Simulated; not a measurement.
# SrCl2 (Fm-3m): Sr_i (8-fold void), q = −1, part 2 of 2

One charge state (−1) of a self-interstitial in SrCl2 (Fm-3m), run in a cell of 54 host atoms with 1 Sr put in.

Plane-wave PAW DFT, PBEsol; relaxation and single points of a defect supercell at fixed charge in a uniform background.

So far: The structure; Relaxing the atoms, PBEsol.

### Step 3. Levels and charges at this geometry

Level of this step: plane-wave PAW DFT, PBEsol; single point of a charged defect supercell on the structure relaxed with PBEsol.

The relaxed structure is kept and the sampling changed to a 2×2×2 shifted mesh. This run also reports how far each state near the gap is spread, and the spin density at the nuclei.

The sampling is now a 2×2×2 shifted mesh.

qm1_M1.point/input.yaml

```yaml
crystal:
  checkpoint: "../qm1_M1.relax.run"
  host: checkpoint
total_charge: -1
basis:
  ecutwfc: 420
  xc_grid: 2
hamiltonian:
  xc: pbesol
kpoints:
  mp_grid: { grid: [2, 2, 2], shift: [0.5, 0.5, 0.5] }
magnetization:
  spin_polarized: true
  initial_magnetization: 1
  spin_locking: { lock_magnetization: hard }
scf:
  occupations: { method: fermi_dirac, width: 0.01 }
  max_iter: 60
output:
  forces: true
  eigenvalues: true
  charged_corrections:
    epsilon: 3.02
    static_epsilon: 7.8
    defect_position: [0.25, 0.833333, 0.166667]
  eigenstates: { localisation: true }
  populations: true
  efg: {}
checkpoint:
  read: "../qm1_M1.relax.run"
  write: "../qm1_M1.point.run"
  compress: false
  write_wavefunctions: false
  write_every: 100000
```

Started as:

```console
$ dft run input.yaml --threads 4 --pin off --max-ram 14131MiB --backend cpu --events-out ev --progress --plain --runs-dir out
```

Numbers of over 12 decimals in the logs are rounded to 6 here.

The log of the run:

```text
[...]
crystal.checkpoint: the structure is that of <dir>, a `relax` run, at its step 5: its result, under pbesol at a charge of -1 e; 55 atoms read, 0 with a starting moment; crystal.structure_sha256 for this input is
Sr: output.efg is read without spin–orbit coupling, which moves field gradients at and beside such atoms by some per cent and up to a factor of two; PAW files take it under magnetization.noncollinear and magnetization.spin_orbit
[...]
Crystal: 55 atoms, lattice volume = 1483.219 Å³
Basis set: ecut = 420 eV, 29085 PW (Γ), exchange–correlation on 144×200×200 points (8 copies of the dense FFT grid, shifted against one another)
Bands: 277, of which v1, the nominal top of the filled ones, is band 222 counted from 1 (221 counted from 0)
Symmetry: 1 space group operations
[...]
k-points: 4 of 8 (time reversal used)
[...]
Stability of the state it starts from, as read at its close in the collinear treatment: not read negative (Ritz values of 1 − χ₀K, real part plus size of imaginary part, from 0.38 to 1.1, by its mixing steps under no symmetry); [...]
Starting moments: Σ|m| = 1 μB on 55 of 55 sites; this step starts from the density that it was given
[...]
iter 1 solved again at ethr=6.10e-6 eV; its pass at ethr=3.10e-3 eV (dr2=2.70e-2 eV) is discarded
[...]
SCF iter  15: F=-104665.922313 eV  HF=-104665.922313 eV  |F-HF|=1.92e-9  |Δ(HF+E_count)|=   1.24e-7  Δρ=1.66e-7 (↑1.44e-7 ↓1.66e-7)  dr2=1.95e-9  dr2_m=1.45e-10  M=1.000 μB ∫|m|=1.193 μB  ethr=2.26e-11  ⟨swp⟩=11.0  Hψ=11138  notcnv=0
SCF 1 converged in 15 iterations: F = -104665.922313 eV  dr2 = 1.95e-9
[...]
SCF converged after 15 iterations
[...]
Magnetization: 1.0000 μB (222.0000 up, 221.0000 down)
Absolute magnetization: 1.1909 μB (∫|ρ↑−ρ↓|, with the PAW one-centre terms)
[...]
Per-site moments (μB) at R_I (Å): [(0.042362, 1.212088), (0.000243407, 1.227829), (0.0040752, 1.211123), [... 52 left out ...]
Free energy (F): -104665.922313 eV
[...]
Internal energy: -104665.920832 eV  (E = F + TS)
E sigma→0 (E₀):  -104665.921572 eV
Entropy (-TS):   -0.001481 eV (-0.027 meV/atom)
Fermi energy:    8.768627 (↑ 8.779210, ↓ 8.768627) eV
[...]
--- Forces (eV/Å), atoms counted from 1 ---
  atom   1  Sr     0.01115406    -0.01555674    -0.00630952
  atom   2  Cl    -0.01152569     0.00718297     0.00126299
  atom   3  Cl    -0.02036989     0.01365056    -0.00766244
  [... 7 atoms left out ...]
  atom  11  Cl     0.02295363    -0.01439235     0.00826834
  [... 8 atoms left out ...]
  atom  20  Cl    -0.01000980    -0.00297254    -0.01360157
  atom  21  Cl     0.01104847     0.00436766     0.01253356
  [... 2 atoms left out ...]
  atom  24  Cl     0.00111334     0.01778175     0.02465922
  [... 1 atom left out ...]
  atom  26  Cl    -0.00503579    -0.01697683    -0.02487101
  [... 1 atom left out ...]
  atom  28  Sr     0.01138046     0.00408528     0.05011781
  [... 18 atoms left out ...]
  atom  47  Cl    -0.00290518     0.00766652     0.02426167
  atom  48  Cl     0.00420935    -0.00595746    -0.02556753
  [... 6 atoms left out ...]
  atom  55  Sr     0.00138271    -0.00050947     0.00099516
  max |Σ_I F_I| component: 4.51e-6 eV/Å
--- PAW observables at the nuclei: V_zz in 10²¹ V/m², potentials from the cell's mean, atoms counted from 1 ---
  [... 4 lines on atoms farther from the defect left out ...]
  atom   3  Cl V_zz =    +1.470296   η = 0.0110   by run symmetry: allowed
            electrostatic potential = -1775.083319 V   contact ρ = 24016.447371 e/Å³   contact ρ_s (e/Å³): all electrons -0.041514, valence -0.041673
  [... 14 lines on atoms farther from the defect left out ...]
  atom  11  Cl V_zz =    +1.470263   η = 0.0069   by run symmetry: allowed
[...]
atom  20  Cl V_zz =    +1.479937   η = 0.0656   by run symmetry: allowed
[...]
atom  21  Cl V_zz =    +1.478643   η = 0.0655   by run symmetry: allowed
[...]
atom  24  Cl V_zz =    +1.430941   η = 0.0266   by run symmetry: allowed
[...]
atom  26  Cl V_zz =    +1.430422   η = 0.0278   by run symmetry: allowed
[...]
atom  28  Sr V_zz =    -0.914263   η = 0.3119   by run symmetry: allowed
[...]
atom  47  Cl V_zz =    +1.464920   η = 0.0280   by run symmetry: allowed
[...]
atom  48  Cl V_zz =    +1.464887   η = 0.0284   by run symmetry: allowed
[...]
atom  55  Sr V_zz =    -0.981893   η = 0.3373   by run symmetry: allowed
[...]
--- Charged-cell corrections in eV (Makov–Payne, q = -1.000 e, ε = 3.020 of the electrons, 7.800 with the ions) ---
[...]
E_corr1          = +0.586238  (monopole, q²α_M/2εL)
  F Makov-Payne    = n/a  (the rows are of the electrons' constant alone; dft place-levels tells what screens the charge)
[...]
--- Band table (eV; the first three rows and the last of 8) ---
[...]
[... further k-points left out ...]
--- Löwdin populations: 55 sites ---
  site symbol       q [e]    m [muB]
     0     Sr      8.3565     0.0064
     1     Cl      7.7158    -0.0000
     2     Cl      7.6898    -0.0024
  [... 7 atoms left out ...]
    10     Cl      7.6898    -0.0024
  [... 8 atoms left out ...]
    19     Cl      7.6894    -0.0025
    20     Cl      7.6893    -0.0025
  [... 2 atoms left out ...]
    23     Cl      7.6888    -0.0025
  [... 1 atom left out ...]
    25     Cl      7.6888    -0.0025
  [... 1 atom left out ...]
    27     Sr      8.3562     0.0059
  [... 18 atoms left out ...]
    46     Cl      7.6880    -0.0025
    47     Cl      7.6881    -0.0025
  [... 6 atoms left out ...]
    54     Sr      8.3343     0.0084
  spilling = 0.015155 (of n_electrons = 443.000000)
```

Wall time 5.5 min (4 threads of Arm Neoverse V2, shared host); peak memory 7.5 GiB; 20 min of CPU time.

Under PBEsol at a 2×2×2 shifted mesh the largest force component on this structure is 0.07 eV/Å.

From eigenstates.tsv, first k-point; energies on the run's zero. The participation number counts the atoms that a state is spread over, of 55; bands count from 0.

```csv
spin,band,energy (eV),occupation,participation,largest share on,share
down,215,3.228,1.00,35.5,Cl41,0.04
down,216,3.249,1.00,30.3,Cl12,0.06
down,217,3.332,1.00,18.8,Cl18,0.10
down,218,3.401,1.00,33.4,Cl18,0.05
down,219,3.410,1.00,36.8,Cl12,0.04
down,220,8.743,0.93,17.7,Sr55,0.17
down,221,8.839,0.00,19.7,Sr55,0.16
down,222,8.982,0.00,54.2,Cl51,0.02
down,223,9.239,0.00,40.8,Sr7,0.06
down,224,9.247,0.00,40.3,Sr16,0.06
down,225,9.319,0.00,44.6,Sr43,0.04
up,216,3.247,1.00,30.1,Cl12,0.06
up,217,3.331,1.00,18.8,Cl18,0.10
up,218,3.400,1.00,33.4,Cl18,0.05
up,219,3.409,1.00,36.7,Cl12,0.04
up,220,8.489,1.00,12.2,Sr55,0.23
up,221,8.600,1.00,14.7,Sr55,0.20
up,222,8.950,0.00,54.1,Cl53,0.02
up,223,9.215,0.00,42.1,Sr16,0.05
up,224,9.226,0.00,42.8,Sr37,0.05
up,225,9.280,0.00,42.1,Sr49,0.04
up,226,9.352,0.00,45.5,Sr7,0.04
```

Under PBEsol at the first k-point of a 2×2×2 shifted mesh, the highest filled state is spin down, spread over 18 of 55 atoms, and the lowest empty one, 0.10 eV above it, is spin down, spread over 20 of 55 atoms.

Löwdin populations of the atoms near the centre, and their excess over far atoms of the same element, which can also hold differences between inequivalent host sites (the log counts sites from 0):

```csv
atom,distance from the centre (Å),electrons,excess
Sr55,0.00,8.334,-0.028
Cl26,2.93,7.689,-0.025
Cl47,2.93,7.688,-0.026
Cl24,2.93,7.689,-0.025
Cl48,2.93,7.688,-0.026
Cl3,2.93,7.690,-0.024
Cl20,2.93,7.689,-0.025
Cl21,2.94,7.689,-0.025
```

The largest moments in the atoms' spheres: Sr55 0.14, Sr1 0.04, Sr49 0.04, Sr28 0.04, Sr22 0.04, Sr46 0.01 μB.

Isotropic hyperfine couplings from the contact spin densities (Fermi contact term with core polarisation, no dipolar part), the largest:

```csv
atom,isotope,distance from the centre (Å),contact spin density (e/Å³),A (MHz)
Sr49,87Sr,3.59,0.700,-20.2
Sr1,87Sr,3.58,0.697,-20.1
Sr22,87Sr,3.58,0.613,-17.7
Sr28,87Sr,3.58,0.611,-17.6
Sr55,87Sr,0.00,-0.371,10.7
Sr46,87Sr,3.61,-0.204,5.9
Sr4,87Sr,3.60,-0.204,5.9
Cl47,35Cl,2.93,-0.0516,-3.4
Cl48,35Cl,2.93,-0.0516,-3.4
Cl21,35Cl,2.94,-0.0507,-3.3
```

From the caveats of place-levels on the PBEsol run of this state at a 2×2×2 shifted mesh, each cut to its opening words:

- charge −1 (1 μB): it parts from the run at its places by a charge that spreads by about 2.5 Å along one vector (1.4 Å or more is wide), by its potential at epsilon 3.02, taken [...]
- charge −1 (1 μB): a band-filling correction moves a carrier to the host's band edge, which changes its energy by -0.067 eV
- charge −1 (1 μB): its alignment with the host at atomic sites is doubtful: the mean over the far sites moves by -0.0973 eV from their farther parts to their nearer, more than [...]

### Step 4. Summary of results

| Item | Value |
| --- | --- |
| charge | −1 |
| total moment | 1.00 μB, locked in the input |
| energy gained in the first finished relaxation of this state as set up | 0.55 eV, from the start as set up |
| largest displacement from the places given at the start | 0.15 Å |
| neighbours of Sr55 | Cl 2.93, Cl 2.93, Cl 2.93, Cl 2.93, Cl 2.94, Cl 2.94, Cl 2.94, Cl 2.94 Å |
| highest filled state at the first k-point | spin down, spread over 18 of 55 atoms |
| lowest empty state at the first k-point | 0.10 eV above it, spin down, spread over 20 of 55 atoms |

**Reading.** At charge −1 the cell relaxes by 0.55 eV from its start (a figure that depends in part on that start) in its first finished relaxation; after the last one (PBEsol) atoms stand up to 0.15 Å from the places given at the start; at the first k-point the highest filled state is spread over 18 of 55 atoms and the lowest empty one lies 0.10 eV above it. place-levels (PBEsol) holds charge −1 at 1 μB, and puts (0/−1) at 5.33 eV (with band filling) above the valence top, with a gap of 5.25 eV. The energy fell by 0.550 eV from the randomly displaced start; against the sites as typed, Sr4 ends farthest off, by 0.15 Å, once the mean shift is taken out. Against a neutral run at the same places, place-levels reads the difference in charge as wide (2.51 Å where it is widest against the cell, wide from 1.38 Å); the carrier so read can be that of either run. Under PBEsol at a 2×2×2 shifted mesh, the place-levels run that reads this state adds a band-filling term of -0.07 eV, which it does where it finds carriers beyond a band edge of the host. Under PBEsol the spin or a carrier reads as spread out; as far as it is, those hyperfine couplings shrink as the cell grows and aren't those of a centre alone. What this leaves open: PBEsol makes the gap too small and tends to spread out bound carriers.

[Logs are printed without paths, hosts, clocks, repeated set-up lines and the standing remarks that a program may print on its own settings, such as how far it seeks lower states.]

[Hosts, paths, dates, database ids (printed as entryN), source tags and the programs' standing remarks are cut or masked in the printed files.]

[A defect's name tells the site on which it was built; relaxed atoms can leave that site.]

[For some hosts the program warned that the k-mesh of the response run may be too coarse for force constants and the static dielectric constant; such warnings are not shown here.]
